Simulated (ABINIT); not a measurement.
# A GW chain in ABINIT: BN (P6_3/mmc), part 3 of 3

Wanted: ground state, empty states, screening and self-energy for BN (P6_3/mmc).

ABINIT 10.8.3; LDA and many-body steps on it, plane waves. Known limits of the many-body steps: not at the basis limit; coarse k mesh.

So far. Step 4 (Empty states on the mesh, 6×6×2 mesh, 934 bands): On this mesh the gap is 4.124 eV. Step 5 (Screening, 6×6×2 mesh, 640 bands, screening to 466.9 eV): Local fields lower ε∞ by 7 %. On a Γ-centred mesh this coarse the value itself is usually too large, while a short band sum pulls it down.

### Step 6. Self-energy, 6×6×2 mesh, 640 bands, screening to 466.9 eV

The self-energy is evaluated for the states that the input lists, and the levels follow from it, in one-shot runs by the linearised quasiparticle equation.

This step: G0W0 on LDA, plane waves, norm-conserving pseudopotentials.

Input file run.abi:

```
acell 3*1.0 Angstrom
rprim 
  2.503989999987 0.000000000003 0.000000000000
  -1.251994999996 2.168518950810 0.000000000000
  0.000000000000 0.000000000000 6.661200000000
ntypat 2
znucl 5 7
natom 4
typat 1 1 2 2
xred 
  0.333333333333 0.666666666667 0.250000000000
  0.666666666667 0.333333333333 0.750000000000
  0.333333333333 0.666666666667 0.750000000000
  0.666666666667 0.333333333333 0.250000000000
pp_dirpath "pseudos"
pseudos "B.upf, N.upf"
ecut 36
ngkpt 6 6 2
nshiftk 1
shiftk 0 0 0
kptopt 1
chksymbreak 0
istwfk *1
occopt 1
irdwfk 1
optdriver 4
nband 640
gwcalctyp 0
ecutsigx 36
symsigma 1
nkptgw 5
kptgw 
  0.3333333333 0.3333333333 0.5000000000
  0.5000000000 0.0000000000 0.0000000000
  0.0000000000 0.0000000000 0.0000000000
  0.0000000000 0.0000000000 0.5000000000
  0.5000000000 0.0000000000 0.5000000000
bdgw 
  7 10
  7 10
  7 10
  5 10
  7 10
ecuteps 17.16
irdscr 1
ppmodel 1
indata_prefix "in"
outdata_prefix "out"
tmpdata_prefix "tmp"
```

Launch:

```sh
OMP_NUM_THREADS=1 mpirun -n 4 abinit run.abi > log
```

Numbers of over 12 decimals in the logs are rounded to 6 here.

What it wrote:

```text
.Version 10.8.3 of ABINIT. v10.8.2 released Aug 2026.

 Symmetries : space group P6_3/m m c (#194); Bravais hP (primitive hexag.)
[... echo of the input left out ...]
== DATASET  1 ==================================================================
-   mpi_nproc: 4, omp_nthreads: 1 (-1 if OMP is not activated)

--- !DatasetInfo
iteration_state: {dtset: 1, }
dimensions: {natom: 4, nkpt: 14, mband: 640, nsppol: 1, nspinor: 1, nspden: 1, mpw: 2542, }
cutoff_energies: {ecut:  36.0, pawecutdg:  -1.0, }
electrons: {nelect:   1.60000000E+01, charge:   0.00000000E+00, occopt:   1.00000000E+00, tsmear:   1.00000000E-02, }

 SIGMA: Calculation of the GW corrections

 Based on a program developped by R.W. Godby, V. Olevano, G. Onida, and L. Reining.
 Incorporated in ABINIT by V. Olevano, G.-M. Rignanese, and M. Torrent.
.Using double precision arithmetic ; gwpc =  8

[... cell and pseudopotentials left out ...]
--------------------------------------------------------------------------------

 ==== K-mesh for the wavefunctions ====
 Number of points in the irreducible wedge :    14
[... list of points left out ...]
 Together with 24 symmetry operations and time-reversal symmetry
 yields    72 points in the full Brillouin Zone.

 ==== Q-mesh for screening function ====
 Number of points in the irreducible wedge :    14
[... list of points left out ...]
 Together with 24 symmetry operations and time-reversal symmetry
 yields    72 points in the full Brillouin Zone.

 vcoul_init : cutoff-mode = AUXILIARY_FUNCTION
 q-points for optical limit:   1
     1)      0.000010    0.000020    0.000030
 setmesh: FFT mesh size selected  =    24x   24x   72
          total number of points  =        41472

 Number of electrons calculated from density =   16.0000; Expected =   16.0000
 average of density, n =  0.065550
 r_s =    1.5386
 omega_plasma =   24.6969 [eV]

 === KS Band Gaps ===
  >>>> For spin  1
   Minimum direct gap =   4.5317 [eV], located at k-point      :   0.3333  0.3333  0.5000
   Fundamental gap    =   4.1235 [eV], Top of valence bands at :   0.3333  0.3333  0.5000
                                       Bottom of conduction at :   0.5000  0.0000  0.0000
 SIGMA fundamental parameters:
 PLASMON POLE MODEL  1
 number of plane-waves for SigmaX                 2481
 number of plane-waves for SigmaC and W            845
 number of plane-waves for wavefunctions          2481
 number of bands                                   640
 number of independent spin polarizations            1
 number of spinorial components                      1
 number of k-points in IBZ                          14
 number of q-points in IBZ                          14
 number of symmetry operations                      24
 number of k-points in BZ                           72
 number of q-points in BZ                           72
 number of frequencies for dSigma/dE                 9
 frequency step for dSigma/dE [eV]                0.25
 number of omega for Sigma on real axis              0
 max omega for Sigma on real axis  [eV]           0.00
 zcut for avoiding poles [eV]                     0.10

 EPSILON^-1 parameters (SCR file):
 dimension of the eps^-1 matrix on file            845
 dimension of the eps^-1 matrix used               845
 number of plane-waves for wavefunctions          2481
 number of bands                                   640
 number of q-points in IBZ                          14
 number of frequencies                               2
 number of real frequencies                          1
 number of imag frequencies                          1

 matrix elements of self-energy operator (all in [eV])

 Perturbative Calculation

--- !SelfEnergy_ee
iteration_state: {dtset: 1, }
kpoint     : [   0.333,    0.333,    0.500, ]
spin       : 1
KS_gap     :    4.532
QP_gap     :    6.317
Delta_QP_KS:    1.786
data: !SigmaeeData |
     Band     E0 <VxcDFT>   SigX SigC(E0)      Z dSigC/dE  Sig(E)    E-E0       E
        7   2.518 -16.484 -19.872   2.098   0.795  -0.258 -17.509  -1.025   1.493
        8   2.518 -16.484 -19.872   2.098   0.795  -0.258 -17.509  -1.025   1.493
        9   7.049 -11.120  -5.635  -4.563   0.825  -0.212 -10.359   0.761   7.810
       10   7.049 -11.120  -5.635  -4.563   0.825  -0.212 -10.359   0.761   7.810

--- !SelfEnergy_ee
iteration_state: {dtset: 1, }
kpoint     : [   0.500,    0.000,    0.000, ]
spin       : 1
KS_gap     :    4.560
QP_gap     :    6.357
Delta_QP_KS:    1.797
data: !SigmaeeData |
     Band     E0 <VxcDFT>   SigX SigC(E0)      Z dSigC/dE  Sig(E)    E-E0       E
        7   1.052 -14.770 -18.519   2.315   0.796  -0.257 -15.911  -1.141  -0.089
        8   2.081 -16.252 -19.861   2.258   0.793  -0.261 -17.323  -1.071   1.011
        9   6.641 -10.543  -5.349  -4.322   0.833  -0.200  -9.816   0.726   7.368
       10   8.060 -12.660  -7.031  -4.601   0.817  -0.224 -11.820   0.840   8.900

--- !SelfEnergy_ee
iteration_state: {dtset: 1, }
kpoint     : [   0.000,    0.000,    0.000, ]
spin       : 1
KS_gap     :    6.264
QP_gap     :    8.221
Delta_QP_KS:    1.957
data: !SigmaeeData |
     Band     E0 <VxcDFT>   SigX SigC(E0)      Z dSigC/dE  Sig(E)    E-E0       E
        7   1.211 -18.222 -22.786   2.805   0.802  -0.246 -19.633  -1.411  -0.200
        8   1.211 -18.222 -22.786   2.805   0.802  -0.246 -19.633  -1.411  -0.200
[...]
--- !SelfEnergy_ee
iteration_state: {dtset: 1, }
kpoint     : [   0.000,    0.000,    0.500, ]
spin       : 1
KS_gap     :    8.665
QP_gap     :   10.796
Delta_QP_KS:    2.131
data: !SigmaeeData |
     Band     E0 <VxcDFT>   SigX SigC(E0)      Z dSigC/dE  Sig(E)    E-E0       E
[...]
10   9.857 -11.094  -5.719  -4.507   0.827  -0.209 -10.376   0.718  10.575

--- !SelfEnergy_ee
iteration_state: {dtset: 1, }
kpoint     : [   0.500,    0.000,    0.500, ]
spin       : 1
KS_gap     :    5.534
QP_gap     :    7.395
Delta_QP_KS:    1.862
data: !SigmaeeData |
     Band     E0 <VxcDFT>   SigX SigC(E0)      Z dSigC/dE  Sig(E)    E-E0       E
        7   1.586 -15.522 -19.193   2.277   0.795  -0.259 -16.630  -1.108   0.479
        8   1.586 -15.522 -19.193   2.277   0.795  -0.259 -16.630  -1.108   0.479
        9   7.120 -11.212  -5.954  -4.347   0.829  -0.207 -10.457   0.754   7.874
       10   7.120 -11.212  -5.954  -4.347   0.829  -0.207 -10.457   0.754   7.874

== END DATASET(S) ==============================================================
================================================================================

 -outvars: echo values of variables after computation  --------
           etotal      0.0000000000E+00
            nband         640
             nkpt          14
          spgroup         194
 [... the other variables as echoed above ...]

 Calculation completed.
```

Elapsed: 37 min, on 4 MPI ranks of Arm Neoverse V1, shared host; peak memory 6.4 GiB; 2.4 h of CPU time.

This step gave:

```
G0W0 gap on the mesh                         : 5.875 eV
starting gap on the mesh                     : 4.124 eV
k of the valence top                         : 0.3333, 0.3333, 0.5
k of the conduction bottom                   : 0.5, 0, 0
Z at the valence top                         : 0.795
Z at the conduction bottom                   : 0.833
least direct G0W0 gap on the computed points : 6.317 eV
```

The gap on the mesh goes from 4.12 eV to 5.88 eV, a correction of +1.75 eV. The start differs from the 4.25 eV found before because the two sample other k points.

Limits: finite bands, cutoff and mesh; coarse k mesh. v1 is the top filled band, c1 the lowest empty one. Levels before and after the correction, in eV, zero at the valence-band top of each column:

|  | conduction bottom | valence top |
| --- | --- | --- |
| Kohn-Sham | 4.12 | 0.00 |
| G0W0 | 5.88 | 0.00 |

|  | level | energy (eV) |
| --- | --- | --- |
| Kohn-Sham | (0.333 0.333 0.5) v2-v1 | 0.000 |
| Kohn-Sham | (0.333 0.333 0.5) c1-c2 | 4.532 |
| Kohn-Sham | (0.5 0 0) v2 | -1.466 |
| Kohn-Sham | (0.5 0 0) v1 | -0.436 |
| Kohn-Sham | (0.5 0 0) c1 | 4.124 |
| Kohn-Sham | (0.5 0 0) c2 | 5.543 |
| G0W0 | (0.333 0.333 0.5) v2-v1 | 0.000 |
| G0W0 | (0.333 0.333 0.5) c1-c2 | 6.317 |
| G0W0 | (0.5 0 0) v2 | -1.582 |
| G0W0 | (0.5 0 0) v1 | -0.482 |
| G0W0 | (0.5 0 0) c1 | 5.875 |
| G0W0 | (0.5 0 0) c2 | 7.407 |

### Step 7. Where the time went

Times are wall times on 4 MPI ranks of Arm Neoverse V1, shared host. The host was busy with other work, so they are no guide to cost.

| step | time | share | memory (GiB) |
| --- | --- | --- | --- |
| ground state | 12 s | 0 % | 0.28 |
| bands along the symmetry lines | 13 s | 0 % | 0.29 |
| empty states on the mesh | 64 s | 2 % | 1.7 |
| screening | 23 min | 37 % | 4.5 |
| self-energy | 37 min | 60 % | 6.4 |

### Step 8. Results

| Item | Value |
| --- | --- |
| LDA gap | 4.10 eV, indirect |
| G0W0 gap on the mesh | 5.88 eV |
| G0W0 gap over the zone (rigid shift) | 5.85 eV |
| GW settings | 6×6×2 mesh, 640 bands, screening to 466.9 eV, Godby-Needs plasmon pole |
| known limits | not at the basis limit; coarse k mesh |

In words: G0W0 moves the gap on the mesh from 4.12 eV to 5.88 eV (+1.75 eV), with Z of 0.80 and 0.83 at the edges. The mesh misses the band edges by 0.02 eV in all; a rigid shift gives 5.85 eV for the zone. Local fields lower the RPA ε∞ on this mesh from 4.69 to 4.36; a Γ-centred mesh this coarse tends to raise both, most where the direct gap is narrow, while a short band sum lowers them. The dearest step here is «self-energy». Against experiment, by G0W0@LDA: the gap of 5.85 eV lies −0.13 eV from the measured 5.98 eV (exciton, quoted 2008). An exciton line or allowed optical edge lies below the quasiparticle gap by the binding energy; a forbidden edge can push the onset above it. The calculation has static nuclei and no excitons; a measured gap holds zero-point and thermal motion, which mostly lowers it. Bands and cutoff are finite, so the gap is not at the basis limit. The miss can reach some tenths of an eV and take either sign; the mesh is an error of its own. The 6×6×2 mesh is coarse for this cell, which bears on the long-range parts of exchange and screening.

[Paths, hosts, dates, memory and timing lines, banners, echoed tables and standing remarks are left out of the program output.]

[Logs are printed without paths, hosts, clocks, repeated set-up lines and the standing remarks that a program may print on its own settings, such as how far it seeks lower states.]

[Runs of the session that timed out or met a known fault of the program may be left out.]

[Hosts, paths, dates, database ids (printed as entryN), source tags and the programs' standing remarks are cut or masked in the printed files.]

[G0W0 gaps are taken among the corrected bands and points alone; a level outside them can change the order at an edge.]

[Where the unnamed code stands beside ABINIT at settings called matched, ABINIT's density can come from a denser mesh and the files from another edition; pairs whose starting gaps differed by over 0.03 eV were left out, so agreement reads better than it is.]
